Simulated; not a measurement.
**The substitutional impurity K_Al in SrAl2S4 (Cccm) at charge −1**

One charge state (−1) of a substitutional impurity in SrAl2S4 (Cccm), run in a cell of 56 host atoms with 1 Al taken out and 1 K put in.

Main program and level: unnamed code; plane-wave PAW DFT, PBEsol; relaxation and single points of a defect supercell at fixed charge in a uniform background.

### 1. Starting point

The cell holds 56 atoms: 8 Sr, 15 Al, 1 K and 32 S. Cell: a = 14.695 Å, b = 11.978 Å, c = 11.937 Å, α = 75.8°, β = 52.2°, γ = 52.0°. It derives from SrAl2S4 (space group Cccm). Nearest the centre at fractional (0.619, 0.381, 0.620): K12 at 0.00 Å, S31 at 2.25 Å, S54 at 2.27 Å, S48 at 2.27 Å, S28 at 2.29 Å, Al14 at 2.95 Å, Al15 at 2.98 Å, S26 at 3.71 Å. The cell carries charge −1.

Known beforehand: the electronic dielectric constant, (5.15, 4.65, 4.64), and the static one, (9.32, 8.46, 7.92), from a response run on this crystal (DFPT, PBEsol) at that run's own cell.

The cell's shortest repeat is 11.8 Å.

The run is spin-polarised, with the moment locked to 1 μB.

### 2. Geometry, PBEsol

Each atom starts 0.05 Å or so off its site in a random direction: a symmetric start keeps its symmetry, and would miss off-centre moves and Jahn–Teller distortions. Forces are taken at one point at (¼, ¼, ¼). The cell holds 1 electron more than the neutral one, with a uniform background that keeps it neutral on the whole. The electron count is odd, so at least one spin is unpaired; this run locks the moment at 1 μB.

Input file qm1_M1.relax/input.yaml:

```yaml
crystal:
  lattice:
    - [0.0, 10.36681709, 10.41477452]
    - [5.91708563, 0.0, 10.41477452]
    - [5.91708563, 10.36681709, 0.0]
  atoms:
    - { symbol: Sr, position: [0.375, 0.875, 0.125] }
    - { symbol: Sr, position: [0.375, 0.875, 0.625] }
    - { symbol: Sr, position: [0.875, 0.375, 0.125] }
    - { symbol: Sr, position: [0.875, 0.375, 0.625] }
    - { symbol: Sr, position: [0.125, 0.625, 0.375] }
    - { symbol: Sr, position: [0.125, 0.625, 0.875] }
    - { symbol: Sr, position: [0.625, 0.125, 0.375] }
    - { symbol: Sr, position: [0.625, 0.125, 0.875] }
    - { symbol: Al, position: [0.11860939, 0.88139061, 0.11981368] }
    - { symbol: Al, position: [0.11860939, 0.88139061, 0.61981368] }
    - { symbol: Al, position: [0.61860939, 0.38139061, 0.11981368] }
    - { symbol: Al, position: [0.61860939, 0.38139061, 0.61981368] }
    - { symbol: Al, position: [0.38139061, 0.61860939, 0.38018632] }
    - { symbol: Al, position: [0.38139061, 0.61860939, 0.88018632] }
    - { symbol: Al, position: [0.88139061, 0.11860939, 0.38018632] }
    - { symbol: Al, position: [0.88139061, 0.11860939, 0.88018632] }
    - { symbol: Al, position: [0.36981368, 0.13018632, 0.36860939] }
    - { symbol: Al, position: [0.36981368, 0.13018632, 0.86860939] }
    - { symbol: Al, position: [0.86981368, 0.63018632, 0.36860939] }
    - { symbol: Al, position: [0.86981368, 0.63018632, 0.86860939] }
    - { symbol: Al, position: [0.13018632, 0.36981368, 0.13139061] }
    - { symbol: Al, position: [0.13018632, 0.36981368, 0.63139061] }
    - { symbol: Al, position: [0.63018632, 0.86981368, 0.13139061] }
    - { symbol: Al, position: [0.63018632, 0.86981368, 0.63139061] }
    - { symbol: S, position: [0.32363615, 0.67636385, 0.09106717] }
    - { symbol: S, position: [0.32363615, 0.67636385, 0.59106717] }
    - { symbol: S, position: [0.82363615, 0.17636385, 0.09106717] }
    - { symbol: S, position: [0.82363615, 0.17636385, 0.59106717] }
    - { symbol: S, position: [0.17636385, 0.82363615, 0.40893283] }
    - { symbol: S, position: [0.17636385, 0.82363615, 0.90893283] }
    - { symbol: S, position: [0.67636385, 0.32363615, 0.40893283] }
    - { symbol: S, position: [0.67636385, 0.32363615, 0.90893283] }
    - { symbol: S, position: [0.34106717, 0.15893283, 0.07363615] }
    - { symbol: S, position: [0.34106717, 0.15893283, 0.57363615] }
    - { symbol: S, position: [0.84106717, 0.65893283, 0.07363615] }
    - { symbol: S, position: [0.84106717, 0.65893283, 0.57363615] }
    - { symbol: S, position: [0.15893283, 0.34106717, 0.42636385] }
    - { symbol: S, position: [0.15893283, 0.34106717, 0.92636385] }
    - { symbol: S, position: [0.65893283, 0.84106717, 0.42636385] }
    - { symbol: S, position: [0.65893283, 0.84106717, 0.92636385] }
    - { symbol: S, position: [0.41743096, 0.91743096, 0.33256904] }
    - { symbol: S, position: [0.41743096, 0.91743096, 0.83256904] }
    - { symbol: S, position: [0.91743096, 0.41743096, 0.33256904] }
    - { symbol: S, position: [0.91743096, 0.41743096, 0.83256904] }
    - { symbol: S, position: [0.08256904, 0.08256904, 0.16743096] }
    - { symbol: S, position: [0.08256904, 0.08256904, 0.66743096] }
    - { symbol: S, position: [0.58256904, 0.58256904, 0.16743096] }
    - { symbol: S, position: [0.58256904, 0.58256904, 0.66743096] }
    - { symbol: S, position: [0.08256904, 0.58256904, 0.16743096] }
    - { symbol: S, position: [0.08256904, 0.58256904, 0.66743096] }
    - { symbol: S, position: [0.58256904, 0.08256904, 0.16743096] }
    - { symbol: S, position: [0.58256904, 0.08256904, 0.66743096] }
    - { symbol: S, position: [0.41743096, 0.41743096, 0.33256904] }
    - { symbol: S, position: [0.41743096, 0.41743096, 0.83256904] }
    - { symbol: S, position: [0.91743096, 0.91743096, 0.33256904] }
    - { symbol: S, position: [0.91743096, 0.91743096, 0.83256904] }
  supercell: [1, 1, 1]
  defects: [{ substitution: { at: 11, symbol: K } }]
total_charge: -1
basis:
  ecutwfc: 420
  xc_grid: 2
hamiltonian:
  xc: pbesol
kpoints:
  mp_grid: { grid: [1, 1, 1], shift: [0.25, 0.25, 0.25] }
magnetization:
  spin_polarized: true
  initial_magnetization: 1
  spin_locking: { lock_magnetization: hard }
scf:
  occupations: { method: fixed }
  max_iter: 60
output:
  forces: true
  charged_corrections: { epsilon: [5.15, 4.65, 4.64], static_epsilon: [9.32, 8.46, 7.92] }
relax:
  f_tol: 0.02
  max_steps: 80
  random_displacement: { amplitude: 0.05, seed: 8576 }
checkpoint:
  write: "../qm1_M1.relax.run"
  compress: false
  write_wavefunctions: true
  write_every: 100000
```

Launch:

```console
$ dft run input.yaml --threads 4 --pin off --max-ram 7536MiB --backend cpu --events-out ev --progress --plain --runs-dir out
```

Numbers of over 12 decimals in the logs are rounded to 6 here.

The log of the run:

```text
[... repeated set-up lines and file paths are left out, and long positions are rounded to six places ...]
Engine: dft, aarch64-unknown-linux-gnu
Pseudopotentials: kind: paw
Pseudopotential: Sr, paw, valence charge 10, recommended cutoff 420 eV (normal), Sr.paw
Pseudopotential: Al, paw, valence charge 3, recommended cutoff 420 eV (normal), Al.paw
Pseudopotential: K, paw, valence charge 9, recommended cutoff 420 eV (normal), K.paw
Pseudopotential: S, paw, valence charge 6, recommended cutoff 420 eV (normal), S.paw
Functional definition: PBEsol
  exchange = pbesol_x
  correlation = pbesol_c
Crystal: 56 atoms, lattice volume = 1277.713 Å³
Basis set: ecut = 420 eV, 24919 PW (Γ), exchange–correlation on 200×162×160 points (8 copies of the dense FFT grid, shifted against one another)
Bands: 220, of which v1, the nominal top of the filled ones, is band 164 counted from 1 (163 counted from 0)
Symmetry: 1 space group operations
k-points: 1
Non-local potential: Sr, projectors of the file, l = 0: 3, l = 1: 2, l = 2: 2
Non-local potential: Al, projectors of the file, l = 0: 2, l = 1: 2, l = 2: 1
Non-local potential: K, projectors of the file, l = 0: 3, l = 1: 2, l = 2: 2
Non-local potential: S, projectors of the file, l = 0: 2, l = 1: 2, l = 2: 2
PAW form: soft (Blöchl's): semilocal exchange-correlation on the pseudo side does not see the compensation charge
PAW frozen core: Sr, regenerated for the run's functional, and the local potential with it (the file was generated under x = pbe(κ = 0.804, μ = 0.219515), c = pbe(β = 0.066725))
PAW frozen core: Al, regenerated for the run's functional, and the local potential with it (the file was generated under x = pbe(κ = 0.804, μ = 0.219515), c = pbe(β = 0.066725))
PAW frozen core: K, regenerated for the run's functional, and the local potential with it (the file was generated under x = pbe(κ = 0.804, μ = 0.219515), c = pbe(β = 0.066725))
PAW frozen core: S, regenerated for the run's functional, and the local potential with it (the file was generated under x = pbe(κ = 0.804, μ = 0.219515), c = pbe(β = 0.066725))
PAW one-centre angular grid: Sr, 110 points (default); XC on 64 Gauss nodes
PAW one-centre angular grid: Al, 110 points (default); XC on 64 Gauss nodes
PAW one-centre angular grid: K, 110 points (default); XC on 64 Gauss nodes
PAW one-centre angular grid: S, 110 points (default); XC on 64 Gauss nodes
Initial density: superposition of atomic densities (chi_scale 0.1, normalization cell, long waves kept (reshape's long-wave potential 0.16 eV rms))
Starting moments: Σ|m| = 1 μB on 56 of 56 sites
Initial wavefunctions: pseudopotential atomic-orbital guess
Functional: x = pbesol(κ = 0.804, μ = 0.123457), c = pbesol(β = 0.046)
SCF iter   1: F=—  HF=-65720.686457 eV  |F-HF|=—  |Δ(HF+E_count)|=         —  Δρ=1.96e-2 (↑1.93e-2 ↓1.96e-2)  dr2=4.95e1  dr2_m=1.95e-2  M=1.000 μB ∫|m|=1.015 μB  β_m=0.30  ethr=3.10e-3  ⟨swp⟩=12.0  Hψ=1618  notcnv=0  defer=106
preconditioner: auto → Resta (q_TF=auto, 2.174 Å⁻¹)  ε∞=3.9  [insulator: Δε(μ)=0.040 eV  Ē_g=9.751 eV  n_scr=192 (ndim 8)  ℏωp=16.7 eV  f_vac=0.000  ε∞_Penn≈3.9]
spin=Collinear: Resta preconditioning applied to the charge; magnetization (m = ρ↑ − ρ↓) channel mixes plain (no charge-response kernel on spin).
SCF iter   2: F=—  HF=-65712.059040 eV  |F-HF|=—  |Δ(HF+E_count)|=    8.63e0  Δρ=1.33e-2 (↑1.33e-2 ↓1.31e-2)  dr2=1.80e1  dr2_m=4.45e-2  M=1.000 μB ∫|m|=1.032 μB  β_m=0.53  ethr=3.10e-3  ⟨swp⟩=5.0  Hψ=763  notcnv=0  defer=108
SCF iter   3: F=—  HF=-65706.523324 eV  |F-HF|=—  |Δ(HF+E_count)|=    5.54e0  Δρ=6.47e-3 (↑4.25e-3 ↓6.47e-3)  dr2=2.69e0  dr2_m=6.39e-2  M=1.000 μB ∫|m|=1.136 μB  β_m=0.57  ethr=3.10e-3  ⟨swp⟩=3.5  Hψ=791  notcnv=0  defer=108
SCF iter   4: F=—  HF=-65706.273524 eV  |F-HF|=—  |Δ(HF+E_count)|=   2.50e-1  Δρ=6.74e-3 (↑2.01e-3 ↓6.74e-3)  dr2=2.15e0  dr2_m=1.02e-1  M=1.000 μB ∫|m|=1.148 μB  β_m=0.49  ethr=8.22e-4  ⟨swp⟩=3.5  Hψ=651  notcnv=0  defer=109
SCF iter   5: F=—  HF=-65706.049057 eV  |F-HF|=—  |Δ(HF+E_count)|=   2.24e-1  Δρ=2.36e-3 (↑1.36e-3 ↓2.36e-3)  dr2=2.74e-1  dr2_m=1.02e-2  M=1.000 μB ∫|m|=1.120 μB  β_m=0.61  ethr=6.59e-4  ⟨swp⟩=2.5  Hψ=505  notcnv=0  defer=109
SCF iter   6: F=—  HF=-65706.053079 eV  |F-HF|=—  |Δ(HF+E_count)|=   4.02e-3  Δρ=2.07e-3 (↑7.44e-4 ↓2.07e-3)  dr2=1.97e-1  dr2_m=9.79e-3  M=1.000 μB ∫|m|=1.101 μB  β_m=0.57  ethr=8.38e-5  ⟨swp⟩=5.0  Hψ=612  notcnv=0  defer=109
SCF iter   7: F=—  HF=-65706.054965 eV  |F-HF|=—  |Δ(HF+E_count)|=   1.89e-3  Δρ=1.51e-3 (↑3.65e-4 ↓1.51e-3)  dr2=9.55e-2  dr2_m=5.88e-3  M=1.000 μB ∫|m|=1.090 μB  β_m=0.49  ethr=6.02e-5  ⟨swp⟩=3.0  Hψ=541  notcnv=0  defer=109
SCF iter   8: F=—  HF=-65706.053685 eV  |F-HF|=—  |Δ(HF+E_count)|=   1.28e-3  Δρ=5.20e-4 (↑2.19e-4 ↓5.20e-4)  dr2=1.32e-2  dr2_m=6.72e-4  M=1.000 μB ∫|m|=1.086 μB  β_m=0.59  ethr=2.92e-5  ⟨swp⟩=2.5  Hψ=415  notcnv=0  defer=109
SCF iter   9: F=—  HF=-65706.058556 eV  |F-HF|=—  |Δ(HF+E_count)|=   4.87e-3  Δρ=7.68e-4 (↑9.47e-5 ↓7.68e-4)  dr2=2.19e-2  dr2_m=1.64e-3  M=1.000 μB ∫|m|=1.084 μB  β_m=0.68  ethr=4.03e-6  ⟨swp⟩=4.0  Hψ=512  notcnv=0  defer=109
SCF iter  10: F=—  HF=-65706.059284 eV  |F-HF|=—  |Δ(HF+E_count)|=   7.28e-4  Δρ=9.18e-5 (↑6.89e-5 ↓9.18e-5)  dr2=5.07e-4  dr2_m=1.85e-5  M=1.000 μB ∫|m|=1.083 μB  β_m=0.66  ethr=4.03e-6  ⟨swp⟩=2.0  Hψ=345  notcnv=0  defer=109
SCF iter  11: F=—  HF=-65706.061163 eV  |F-HF|=—  |Δ(HF+E_count)|=   1.88e-3  Δρ=3.08e-4 (↑3.41e-5 ↓3.08e-4)  dr2=3.12e-3  dr2_m=2.92e-4  M=1.000 μB ∫|m|=1.083 μB  β_m=0.66  ethr=1.55e-7  ⟨swp⟩=2.0  Hψ=705  notcnv=0  defer=109
SCF iter  12: F=—  HF=-65706.061334 eV  |F-HF|=—  |Δ(HF+E_count)|=   1.70e-4  Δρ=1.97e-4 (↑1.91e-5 ↓1.97e-4)  dr2=1.29e-3  dr2_m=1.16e-4  M=1.000 μB ∫|m|=1.083 μB  β_m=0.63  ethr=1.55e-7  ⟨swp⟩=2.0  Hψ=480  notcnv=0  defer=109
SCF iter  13: F=—  HF=-65706.061386 eV  |F-HF|=—  |Δ(HF+E_count)|=   5.21e-5  Δρ=3.92e-5 (↑5.92e-6 ↓3.92e-5)  dr2=4.91e-5  dr2_m=4.90e-6  M=1.000 μB ∫|m|=1.083 μB  β_m=0.74  ethr=1.55e-7  ⟨swp⟩=2.0  Hψ=536  notcnv=0  defer=109
SCF iter  14: F=—  HF=-65706.061397 eV  |F-HF|=—  |Δ(HF+E_count)|=   1.08e-5  Δρ=5.74e-6 (↑1.86e-6 ↓5.74e-6)  dr2=9.67e-7  dr2_m=1.15e-7  M=1.000 μB ∫|m|=1.083 μB  β_m=0.85  ethr=3.06e-9  ⟨swp⟩=3.0  Hψ=1340  notcnv=0
SCF iter  15: F=-65706.061397 eV  HF=-65706.061397 eV  |F-HF|=2.50e-7  |Δ(HF+E_count)|=   5.21e-7  Δρ=3.18e-6 (↑5.32e-7 ↓3.18e-6)  dr2=3.72e-7  dr2_m=3.00e-8  M=1.000 μB ∫|m|=1.083 μB  ethr=2.96e-10  ⟨swp⟩=3.0  Hψ=890  notcnv=0
SCF 1 converged in 15 iterations: F = -65706.061397 eV  dr2 = 3.72e-7
[...]
relax step  11: F+E_penalty+E_count = -65711.61931369 eV  Δ(F+E_penalty+E_count) = -6.030e-4 eV  max|allowed force component| = 6.652e-2 eV/Å  Δτ_max = 0.0402 Å  (8 SCF iters, accepted)
relax step  12: F+E_penalty+E_count = -65711.62053210 eV  Δ(F+E_penalty+E_count) = -1.218e-3 eV  max|allowed force component| = 2.234e-2 eV/Å  Δτ_max = 0.0336 Å  (7 SCF iters, dr2 threshold 6.59e-7 eV, accepted)
SCF iter   1: F=—  HF=-65711.620089 eV  |F-HF|=—  |Δ(HF+E_count)|=         —  Δρ=2.14e-4 (↑9.78e-5 ↓2.14e-4)  dr2=2.27e-3  dr2_m=1.21e-4  M=1.000 μB ∫|m|=1.076 μB  β_m=0.30  ethr=5.69e-6  ⟨swp⟩=6.0  Hψ=806  notcnv=0  defer=109
SCF iter   2: F=—  HF=-65711.619908 eV  |F-HF|=—  |Δ(HF+E_count)|=   1.81e-4  Δρ=7.17e-5 (↑7.06e-5 ↓7.17e-5)  dr2=3.51e-4  dr2_m=5.48e-6  M=1.000 μB ∫|m|=1.075 μB  β_m=0.33  ethr=6.93e-7  ⟨swp⟩=2.0  Hψ=463  notcnv=0  defer=108
SCF iter   3: F=—  HF=-65711.619852 eV  |F-HF|=—  |Δ(HF+E_count)|=   5.52e-5  Δρ=5.66e-5 (↑4.61e-5 ↓5.66e-5)  dr2=1.47e-4  dr2_m=7.56e-6  M=1.000 μB ∫|m|=1.075 μB  β_m=0.52  ethr=1.07e-7  ⟨swp⟩=2.0  Hψ=575  notcnv=0  defer=105
SCF iter   4: F=—  HF=-65711.619819 eV  |F-HF|=—  |Δ(HF+E_count)|=   3.35e-5  Δρ=1.23e-5 (↑1.23e-5 ↓1.20e-5)  dr2=5.43e-6  dr2_m=2.11e-7  M=1.000 μB ∫|m|=1.075 μB  β_m=0.64  ethr=4.49e-8  ⟨swp⟩=2.0  Hψ=647  notcnv=0  defer=104
SCF iter   5: F=—  HF=-65711.620893 eV  |F-HF|=—  |Δ(HF+E_count)|=   1.07e-3  Δρ=3.59e-6 (↑2.92e-6 ↓3.59e-6)  dr2=7.23e-7  dr2_m=3.02e-8  M=1.000 μB ∫|m|=1.075 μB  β_m=0.68  ethr=1.66e-9  ⟨swp⟩=2.0  Hψ=647  notcnv=0  defer=104
iter 6 did not close the SCF: its close was put off for a magnetic moment that had not settled (scf_convergence_deferred on its scf_iter line)
SCF iter   6: F=-65711.620893 eV  HF=-65711.620893 eV  |F-HF|=3.82e-8  |Δ(HF+E_count)|=   1.54e-7  Δρ=1.07e-6 (↑1.01e-6 ↓1.07e-6)  dr2=5.35e-8  dr2_m=9.26e-10  M=1.000 μB ∫|m|=1.075 μB  β_m=0.80  ethr=3.06e-11  ⟨swp⟩=4.0  Hψ=1244  notcnv=0
iter 7 did not close the SCF: its close was put off for a magnetic moment that had not settled (scf_convergence_deferred on its scf_iter line)
SCF iter   7: F=-65711.620893 eV  HF=-65711.620893 eV  |F-HF|=2.62e-9  |Δ(HF+E_count)|=   4.42e-8  Δρ=5.27e-7 (↑3.32e-7 ↓5.27e-7)  dr2=1.58e-8  dr2_m=4.54e-10  M=1.000 μB ∫|m|=1.075 μB  β_m=0.84  ethr=1.64e-11  ⟨swp⟩=2.0  Hψ=1137  notcnv=0
SCF iter   8: F=-65711.620893 eV  HF=-65711.620893 eV  |F-HF|=6.40e-10  |Δ(HF+E_count)|=   9.69e-9  Δρ=1.30e-7 (↑1.05e-7 ↓1.30e-7)  dr2=1.24e-9  dr2_m=2.51e-11  M=1.000 μB ∫|m|=1.075 μB  ethr=4.83e-12  ⟨swp⟩=1.0  Hψ=1032  notcnv=0
SCF 13 converged in 8 iterations: F = -65711.620893 eV  dr2 = 1.24e-9
relax step  13: F+E_penalty+E_count = -65711.62089325 eV  Δ(F+E_penalty+E_count) = -3.611e-4 eV  max|allowed force component| = 6.464e-3 eV/Å  Δτ_max = 0.0108 Å  (8 SCF iters, accepted)
NSCF: frozen V_eff on 1 k-points
the band table was solved once a step of the walk had ended and its energy, with any forces and stress, was formed, with the checks that follow a solve (2424 applications of the Hamiltonian). They found nothing against the state; [...]
SCF converged after 8 iterations
Stability checked in part: among states of this total moment the steps that led to this state did not find it unstable. No probe was made; neither looks for a lower state of another moment (fixed_total_moment; see scf.lower_state_search)
Magnetization: 1.0000 μB (164.0000 up, 163.0000 down)
Absolute magnetization: 1.0748 μB (∫|ρ↑−ρ↓|, with the PAW one-centre terms)
Spin contamination: 0.0017 ħ² per cell (⟨S²⟩ above its minimum at these occupations)
Per-site moments (μB) at R_I (Å): [(0.000473023, 1.239816), (0.000554711, 1.225760), (0.000441417, 1.181952), [... 53 left out ...]
Free energy (F): -65711.620893 eV
Harris-Foulkes:  -65711.620893 eV  (|F-HF|=6.40e-10)
Internal energy: -65711.620893 eV  (E = F + TS)
E sigma→0 (E₀):  -65711.620893 eV
Fermi energy:    5.035155 (↑ 5.027875, ↓ 5.035155) eV
--- Per-component energies (eV) ---
  E_band       = -1037.388958
  E_kinetic    = 6035.355362
  E_local      = -10792.422867  (includes V_loc(G=0)·N_el)
  E_nonlocal   = 2709.750149
  E_hartree    = 3161.196166
  E_xc         = -5207.842328
  E_vxc        = -4733.482610  (∫ρ·V_xc dr)
  E_paw        = -47435.578116  (= ΣΔE_a)
  E_vpaw       = -578.981327  (= ΣTr[D̂ρ^β])
  E_aug_tail   = -0.000001  (compensation charges beyond the density's cutoff)
  E_ewald      = -14185.531385
  E_core_change = 3.452128  (= ΣΔE_core)
  E_smearing   = -0.000000  (= −TS)
  E_closure    = -0.000000  (closes the sum)
  E_deformation_potential = -12.404952  (in the stress; not in F)
  Σ components = -65711.620893   (vs F -65711.620893, Δ=0.00e0)
--- Forces (eV/Å), atoms counted from 1 ---
  atom   1  Sr     0.00200365     0.00117248     0.00069974
  atom   2  Sr    -0.00131589    -0.00085343    -0.00089832
  [... 1 atom left out ...]
  atom   4  Sr    -0.00098467    -0.00244592    -0.00303283
  [... 3 atoms left out ...]
  atom   8  Sr    -0.00269234     0.00461864     0.00032813
  [... 3 atoms left out ...]
  atom  12  K      0.00239229     0.00646388     0.00433020
  [... 1 atom left out ...]
  atom  14  Al     0.00194568    -0.00331851     0.00136841
  atom  15  Al     0.00305346    -0.00545785    -0.00008500
  [... 10 atoms left out ...]
  atom  26  S     -0.00207096    -0.00034044    -0.00057548
  [... 1 atom left out ...]
  atom  28  S      0.00104576     0.00026040     0.00025493
  [... 2 atoms left out ...]
  atom  31  S     -0.00023978     0.00383942     0.00197438
  [... 16 atoms left out ...]
  atom  48  S     -0.00155795     0.00145142     0.00085651
  [... 5 atoms left out ...]
  atom  54  S      0.00223508     0.00235711    -0.00384534
  [... 2 atoms left out ...]
  max |Σ_I F_I| component: 2.62e-5 eV/Å
--- Charged-cell corrections in eV (Makov–Payne, q = -1.000 e, ε = [9.320, 8.460, 7.920]) ---
  F (periodic)     = -65711.620893  (uncorrected; the corrections below are reported, never added to it)
  E_corr1          = +0.223219  (monopole, q²α_M/2ε̄L, of the cell on which ε is isotropic)
  F Makov-Payne    = -65711.397674  (F + E_corr1; no measured alignment; for a localised charge, not one spread in a band: unchecked)
  no potential alignment in this run, which stands beside a crystal: run the host's input off dft write-host-input, and read the two finished runs by dft place-levels (neither reads a slab, a wire or a sheet, whose cell leaves a vacuum)
--- Band table (eV) ---
  k-point 0 ↑: bands = ["-29.1208", "-29.0598", "-29.0232", "-29.0032", [... 212 left out ...] "10.7663", "10.8185", "10.8641", "10.9058"]
  k-point 0 ↓: bands = ["-29.1209", "-29.0598", "-29.0231", "-29.0031", [... 212 left out ...] "10.7747", "10.8273", "10.8724", "10.9127"]
--- Relaxed structure (13 steps of the walk, 13 accepted, 0 SCFs on fresh bases) ---
  F+E_penalty+E_count = -65711.62089325 eV   max|allowed force component| = 6.464e-3 eV/Å
  atoms:
    - { symbol: Sr, position: [0.379226, 0.874383, 0.123251] }
    - { symbol: Sr, position: [0.374688, 0.870595, 0.634582] }
    [... 1 atom left out ...]
    - { symbol: Sr, position: [0.860018, 0.377326, 0.623404] }
    [... 3 atoms left out ...]
    - { symbol: Sr, position: [0.623965, 0.134267, 0.868251] }
    [... 3 atoms left out ...]
    - { symbol: K, position: [0.549372, 0.398591, 0.613538] }
    [... 1 atom left out ...]
    - { symbol: Al, position: [0.388280, 0.614791, 0.886912] }
    - { symbol: Al, position: [0.897934, 0.106974, 0.378090] }
    [... 10 atoms left out ...]
    - { symbol: S, position: [0.318757, 0.678405, 0.594189] }
    [... 1 atom left out ...]
    - { symbol: S, position: [0.833518, 0.164218, 0.587371] }
    [... 2 atoms left out ...]
    - { symbol: S, position: [0.732619, 0.275577, 0.335245] }
    [... 16 atoms left out ...]
    - { symbol: S, position: [0.573220, 0.598580, 0.681383] }
    [... 5 atoms left out ...]
    - { symbol: S, position: [0.374749, 0.433790, 0.908760] }
    [... 2 atoms left out ...]
```

The job ended after 6 min (4 threads of Arm Neoverse V1, shared host; peak memory 3.2 GiB; 24 min of CPU time).

The steps of the relaxation:

```tsv
step	energy less that of the first step (eV)	largest force component (eV/Å)
1	0.0000	4.3526
2	-3.2251	1.9428
3	-4.7159	0.7902
4	-5.2306	0.4477
5	-5.4029	0.2302
6	-5.5024	0.2055
7	-5.5376	0.1596
8	-5.5436	0.1343
9	-5.5556	0.0592
10	-5.5573	0.0228
11	-5.5579	0.0665
12	-5.5591	0.0223
13	-5.5595	0.0065
```

The atoms that moved most (Å, from the sites as typed, ahead of the random displacement, the mean shift of all atoms taken out):

```tsv
atom	dx	dy	dz	length
K12	0.065	-0.781	-0.539	0.951
S31	-0.720	-0.179	0.088	0.747
S54	0.548	0.349	-0.271	0.705
Sr3	-0.164	0.000	0.138	0.214
Sr4	0.005	-0.170	-0.129	0.213
S49	0.189	-0.039	-0.060	0.203
S48	0.178	0.050	0.072	0.198
Sr7	-0.189	0.007	-0.045	0.194
```

The largest force component ends at 0.0065 eV/Å, within the tolerance of 0.02 eV/Å. The energy fell by 5.56 eV, counted from the randomly displaced start.

Neighbours of K12 at the end:

```tsv
atom	distance (Å)
S31	2.646
S54	2.738
S48	2.975
S26	3.058
S28	3.130
Al14	3.174
Al15	3.384
S52	3.406
```

[end of part 1 of 2]

[Logs are printed without paths, hosts, clocks, repeated set-up lines and the standing remarks that a program may print on its own settings, such as how far it seeks lower states.]

[Hosts, paths, dates, database ids (printed as entryN), source tags and the programs' standing remarks are cut or masked in the printed files.]

[A defect's name tells the site on which it was built; relaxed atoms can leave that site.]

[For some hosts the program warned that the k-mesh of the response run may be too coarse for force constants and the static dielectric constant; such warnings are not shown here.]
